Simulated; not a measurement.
# The substitutional impurity Nb_C in C (Fd-3m) at charge +1, part 2 of 2

Aim: the structure, spin and electronic states of Nb_C in C (Fd-3m) with charge +1. The model is a cell of 128 host atoms with 1 C taken out and 1 Nb put in.

Plane-wave PAW DFT, PBEsol; relaxation and single points of a defect supercell at fixed charge in a uniform background.

So far: Starting point; Relaxation, PBEsol.

### Step 3. Single point on the relaxed structure

Level of this step: plane-wave PAW DFT, PBEsol; single point of a charged defect supercell on the structure relaxed with PBEsol; PAW set soft_1.

Defect states can disperse in a cell of this size, so the energy is taken again at a 2×2×2 shifted mesh, on the relaxed structure. This run also reports how far each state near the gap is spread, and the spin density at the nuclei.

The sampling is now a 2×2×2 shifted mesh.

Contents of qp1_M2.point/input.yaml:

```yaml
crystal:
  checkpoint: "../qp1_M2.relax.run"
  host: checkpoint
total_charge: 1
basis:
  ecutwfc: 420
  xc_grid: 2
hamiltonian:
  xc: pbesol
  pseudopotentials: { kind: paw, paw: { folder: soft_1 }, xc_functional: pbe }
kpoints:
  mp_grid: { grid: [2, 2, 2], shift: [0.5, 0.5, 0.5] }
magnetization:
  spin_polarized: true
  initial_magnetization: 2
  spin_locking: { lock_magnetization: hard }
scf:
  occupations: { method: fermi_dirac, width: 0.01 }
  max_iter: 60
output:
  forces: true
  eigenvalues: true
  charged_corrections:
    epsilon: 5.87
    static_epsilon: 5.87
    defect_position: [0.5, 0.5, 0.5]
  eigenstates: { localisation: true }
  populations: true
  efg: {}
checkpoint:
  read: "../qp1_M2.relax.run"
  write: "../qp1_M2.point.run"
  compress: false
  write_wavefunctions: false
  write_every: 100000
```

Run with:

```sh
> dft run input.yaml --threads 4 --pin off --max-ram 15073MiB --backend cpu --events-out ev --progress --plain --runs-dir out
```

Numbers of over 12 decimals in the logs are rounded to 6 here.

The program printed:

```text
[...]
crystal.checkpoint: the structure is that of <dir>, a `relax` run, at its step 23: its result, under pbesol at a charge of 1 e; 128 atoms read, 0 with a starting moment; crystal.structure_sha256 for this input is
Nb: output.efg is read without spin–orbit coupling, which moves field gradients at and beside such atoms by some per cent and up to a factor of two; PAW files take it under magnetization.noncollinear and magnetization.spin_orbit
[...]
Crystal: 128 atoms, lattice volume = 718.100 Å³
Basis set: ecut = 420 eV, 14163 PW (Γ), exchange–correlation on 144×144×144 points (8 copies of the dense FFT grid, shifted against one another)
Bands: 389, of which v1, the nominal top of the filled ones, is band 260 counted from 1 (259 counted from 0)
Symmetry: 1 space group operations
[...]
k-points: 4 of 8 (time reversal used)
[...]
Stability of the state it starts from, as read at its close in the collinear treatment: not read negative (Ritz values of 1 − χ₀K, real part plus size of imaginary part, from 0.60 to 0.68, by its mixing steps under no symmetry); [...]
Starting moments: Σ|m| = 2 μB on 128 of 128 sites; this step starts from the density that it was given
[...]
iter 1 solved again at ethr=1.03e-5 eV; its pass at ethr=3.10e-3 eV (dr2=5.37e-2 eV) is discarded
[...]
SCF iter   9: F=-35822.564793 eV  HF=-35822.564793 eV  |F-HF|=1.46e-11  |Δ(HF+E_count)|=  3.93e-10  Δρ=2.98e-7 (↑2.98e-7 ↓1.83e-7)  dr2=5.17e-10  dr2_m=2.32e-10  M=2.000 μB ∫|m|=2.023 μB  ethr=2.59e-12  ⟨swp⟩=3.0  Hψ=5289  notcnv=0
SCF 1 converged in 9 iterations: F = -35822.564793 eV  dr2 = 5.17e-10
[...]
SCF converged after 9 iterations
[...]
Magnetization: 2.0000 μB (261.0000 up, 259.0000 down)
Absolute magnetization: 2.0249 μB (∫|ρ↑−ρ↓|, with the PAW one-centre terms)
[...]
Per-site moments (μB) at R_I (Å): [(0.000263921, 0.633727), (0.00117665, 0.633548), (0.000377706, 0.632797), [... 125 left out ...]
Free energy (F): -35822.564793 eV
[...]
Internal energy: -35822.564739 eV  (E = F + TS)
E sigma→0 (E₀):  -35822.564766 eV
Entropy (-TS):   -0.000054 eV (-0.000 meV/atom)
Fermi energy:    14.848894 (↑ 15.776452, ↓ 13.960035) eV
[...]
--- Forces (eV/Å), atoms counted from 1 ---
  atom   1  C      0.03359744    -0.00792226     0.03211536
  atom   2  C     -0.03423370     0.01009380    -0.03325530
  [... 50 atoms left out ...]
  atom  53  C      0.07291708    -0.13139766    -0.03984578
  atom  54  C     -0.38063209     0.11426073     0.03774741
  [... 23 atoms left out ...]
  atom  78  C     -0.09077787    -0.09463401    -0.10767464
  atom  79  C      0.18128631     0.04803416     0.01411277
  [... 4 atoms left out ...]
  atom  84  C      0.03992792     0.10079190    -0.36977096
  atom  85  Nb     0.23377003    -0.15175261     0.24297910
  atom  86  C     -0.02644256     0.03741125    -0.02718464
  atom  87  C      0.02731338     0.01334835    -0.08834665
  [... 5 atoms left out ...]
  atom  93  C      0.02631150    -0.09013386     0.02770993
  [... 23 atoms left out ...]
  atom 117  C     -0.08608401     0.01169346     0.02862086
  [... 11 atoms left out ...]
  max |Σ_I F_I| component: 6.60e-6 eV/Å
--- PAW observables at the nuclei: V_zz in 10²¹ V/m², potentials from the cell's mean, atoms counted from 1 ---
  [... 104 lines on atoms farther from the defect left out ...]
  atom  53  C  V_zz =    +0.568719   η = 0.4710   by run symmetry: allowed
            electrostatic potential = -418.895784 V   contact ρ = 860.030508 e/Å³   contact ρ_s (e/Å³): all electrons +0.026457, valence +0.040012
  atom  54  C  V_zz =    -2.792717   η = 0.4394   by run symmetry: allowed
[...]
atom  78  C  V_zz =    -3.595688   η = 0.0945   by run symmetry: allowed
[...]
atom  79  C  V_zz =    -0.341679   η = 0.9972   by run symmetry: allowed
[...]
atom  84  C  V_zz =    -2.794814   η = 0.4365   by run symmetry: allowed
[...]
atom  85  Nb V_zz =   -11.973681   η = 0.8072   by run symmetry: allowed
[...]
atom  86  C  V_zz =    -3.459750   η = 0.0424   by run symmetry: allowed
[...]
atom  87  C  V_zz =    +0.178965   η = 0.9306   by run symmetry: allowed
[...]
atom  93  C  V_zz =    -0.554903   η = 0.6840   by run symmetry: allowed
[...]
atom 117  C  V_zz =    +0.172249   η = 0.9301   by run symmetry: allowed
[...]
--- Charged-cell corrections in eV (Makov–Payne, q = +1.000 e, ε = 5.870) ---
[...]
E_corr1          = +0.395605  (monopole, q²α_M/2εL)
[...]
--- Band table (eV; the first three rows and the last of 8) ---
[...]
[... further k-points left out ...]
--- Löwdin populations: 128 sites ---
  site symbol       q [e]    m [muB]
     0      C      3.9821     0.0003
     1      C      3.9817     0.0019
  [... 50 atoms left out ...]
    52      C      3.9848     0.0166
    53      C      4.0562     0.1329
  [... 23 atoms left out ...]
    77      C      4.1228     0.0377
    78      C      3.9788     0.0154
  [... 4 atoms left out ...]
    83      C      4.0568     0.1338
    84     Nb     12.2155     1.0507
    85      C      4.1691     0.0119
    86      C      3.9756     0.0091
  [... 5 atoms left out ...]
    92      C      3.9853     0.0293
  [... 23 atoms left out ...]
   116      C      3.9754     0.0088
  [... 11 atoms left out ...]
  spilling = 0.003299 (of n_electrons = 520.000000)
```

Elapsed: 2.9 min, on 4 threads of Intel Xeon 6975P-C (Granite Rapids), shared host; peak memory 5.8 GiB; 10 min of CPU time.

Under PBEsol at a 2×2×2 shifted mesh the largest force component on this structure is 0.38 eV/Å, so it isn't at rest in these settings.

From eigenstates.tsv, first k-point; energies on the run's zero. The participation number counts the atoms that a state is spread over, of 128; bands count from 0.

| spin | band | energy (eV) | occupation | participation | largest share on | share |
| --- | --- | --- | --- | --- | --- | --- |
| down | 253 | 12.584 | 1.00 | 49.6 | Nb85 | 0.08 |
| down | 254 | 12.996 | 1.00 | 68.0 | Nb85 | 0.06 |
| down | 255 | 13.130 | 1.00 | 26.4 | C78 | 0.15 |
| down | 256 | 13.435 | 1.00 | 62.0 | C54 | 0.06 |
| down | 257 | 13.541 | 1.00 | 15.0 | C86 | 0.22 |
| down | 258 | 13.735 | 1.00 | 56.3 | C78 | 0.08 |
| down | 259 | 14.027 | 0.00 | 18.5 | Nb85 | 0.16 |
| down | 260 | 16.284 | 0.00 | 3.4 | Nb85 | 0.53 |
| down | 261 | 16.642 | 0.00 | 3.5 | Nb85 | 0.53 |
| down | 262 | 18.087 | 0.00 | 30.1 | Nb85 | 0.13 |
| down | 263 | 18.192 | 0.00 | 64.3 | Nb85 | 0.06 |
| up | 255 | 13.037 | 1.00 | 40.0 | C78 | 0.12 |
| up | 256 | 13.262 | 1.00 | 27.4 | Nb85 | 0.12 |
| up | 257 | 13.406 | 1.00 | 16.9 | C86 | 0.20 |
| up | 258 | 13.672 | 1.00 | 94.8 | Nb85 | 0.04 |
| up | 259 | 13.802 | 1.00 | 52.8 | Nb85 | 0.09 |
| up | 260 | 15.641 | 1.00 | 3.1 | Nb85 | 0.56 |
| up | 261 | 15.875 | 0.00 | 3.3 | Nb85 | 0.54 |
| up | 262 | 17.898 | 0.00 | 19.8 | Nb85 | 0.17 |
| up | 263 | 18.080 | 0.00 | 48.7 | Nb85 | 0.08 |
| up | 264 | 18.245 | 0.00 | 66.6 | Nb85 | 0.07 |
| up | 265 | 18.360 | 0.00 | 109.0 | C77 | 0.02 |

Under PBEsol at the first k-point of a 2×2×2 shifted mesh, the highest filled state is spin up, spread over 3 of 128 atoms, and the lowest empty one, 1.61 eV below it, is spin down, spread over 18 of 128 atoms.

Valence electrons by atom (Löwdin), nearest atoms first, with the excess over far atoms of the same element, which can also hold differences between inequivalent host sites (the log counts sites from 0):

| atom | distance from the centre (Å) | electrons | excess |
| --- | --- | --- | --- |
| Nb85 | 0.27 | 12.215 | - |
| C86 | 1.74 | 4.169 | 0.187 |
| C78 | 1.85 | 4.123 | 0.141 |
| C54 | 1.98 | 4.056 | 0.074 |
| C84 | 1.98 | 4.057 | 0.075 |
| C87 | 2.54 | 3.976 | -0.006 |
| C117 | 2.54 | 3.975 | -0.007 |
| C93 | 2.55 | 3.985 | 0.003 |

The largest moments in the atoms' spheres: Nb85 0.42, C84 0.07, C54 0.07, C77 0.02, C78 0.02, C90 0.02 μB.

Isotropic hyperfine couplings from the contact spin densities (Fermi contact term with core polarisation, no dipolar part), the largest:

| atom | isotope | distance from the centre (Å) | contact spin density (e/Å³) | A (MHz) |
| --- | --- | --- | --- | --- |
| Nb85 | 93Nb | 0.27 | 1.88 | 153.2 |
| C77 | 13C | 2.58 | 0.391 | 32.6 |
| C93 | 13C | 2.55 | 0.343 | 28.6 |
| C115 | 13C | 2.61 | 0.117 | 9.7 |
| C55 | 13C | 2.60 | 0.115 | 9.6 |
| C70 | 13C | 3.92 | 0.115 | 9.6 |
| C109 | 13C | 2.57 | 0.111 | 9.2 |
| C52 | 13C | 2.94 | 0.110 | 9.2 |
| C79 | 13C | 2.56 | 0.110 | 9.1 |
| C46 | 13C | 2.95 | 0.0904 | 7.5 |

From the caveats of place-levels on the PBEsol run of this state at a 2×2×2 shifted mesh, each cut to its opening words:

- charge +1 (2 μB): it parts from the run at its places by a charge that spreads by about 1.6 Å along one vector (1.4 Å or more is wide), by its potential at epsilon 5.87, taken [...]
- charge +1 (2 μB): its moments are held at its close (magnetization.spin_locking), by a field of 0.822 eV a Bohr magneton, and its energy and levels are of the state that this [...]

### Step 4. Results

| Property | Result |
| --- | --- |
| charge | +1 |
| total moment | 2.00 μB, locked in the input |
| energy over the lowest state of this charge, uncorrected | 2.38 eV |
| energy gained in the first finished relaxation of this state as set up | 24.51 eV, from the randomly displaced start |
| largest displacement from the ideal sites | 0.45 Å |
| neighbours of Nb85 | C 1.86, C 1.86, C 1.91, C 1.98, C 2.34, C 2.34 Å |
| correction by place-levels, image charge and alignment (PBEsol) | 0.71 eV |
| move of Nb85 off its site | 0.27 Å |
| highest filled state at the first k-point | spin up, spread over 3 of 128 atoms |
| lowest empty state at the first k-point | 1.61 eV below it, spin down, spread over 18 of 128 atoms |

What this shows: At charge +1 the cell relaxes by 24.51 eV from its start (a figure that depends in part on that start) in its first finished relaxation; after the last one (PBEsol) atoms stand up to 0.45 Å from the ideal sites; at the first k-point the highest filled state is spread over 3 of 128 atoms and the lowest empty one lies 1.61 eV below it. place-levels (PBEsol) holds charge +1 at 0 μB (lowest) and 2 μB (2.36 eV over the lowest), and puts (+1/0) at 2.05 eV above the valence top, with a gap of 4.02 eV. Another run of this charge, with another spin or start, lies 2.38 eV lower under PBEsol at a 2×2×2 shifted mesh, so this is not the ground state. The energy fell by 24.508 eV from the randomly displaced start; against the sites as typed, C54 ends farthest off, by 0.45 Å, once the mean shift is taken out. Keep in mind: PBEsol makes the gap too small and tends to spread out bound carriers; force components of up to 0.38 eV/Å remain in a run at the final settings.

[Logs are printed without paths, hosts, clocks, repeated set-up lines and the standing remarks that a program may print on its own settings, such as how far it seeks lower states.]

[Hosts, paths, dates, database ids (printed as entryN), source tags and the programs' standing remarks are cut or masked in the printed files.]

[A defect's name tells the site on which it was built; relaxed atoms can leave that site.]

[For some hosts the program warned that the k-mesh of the response run may be too coarse for force constants and the static dielectric constant; such warnings are not shown here.]
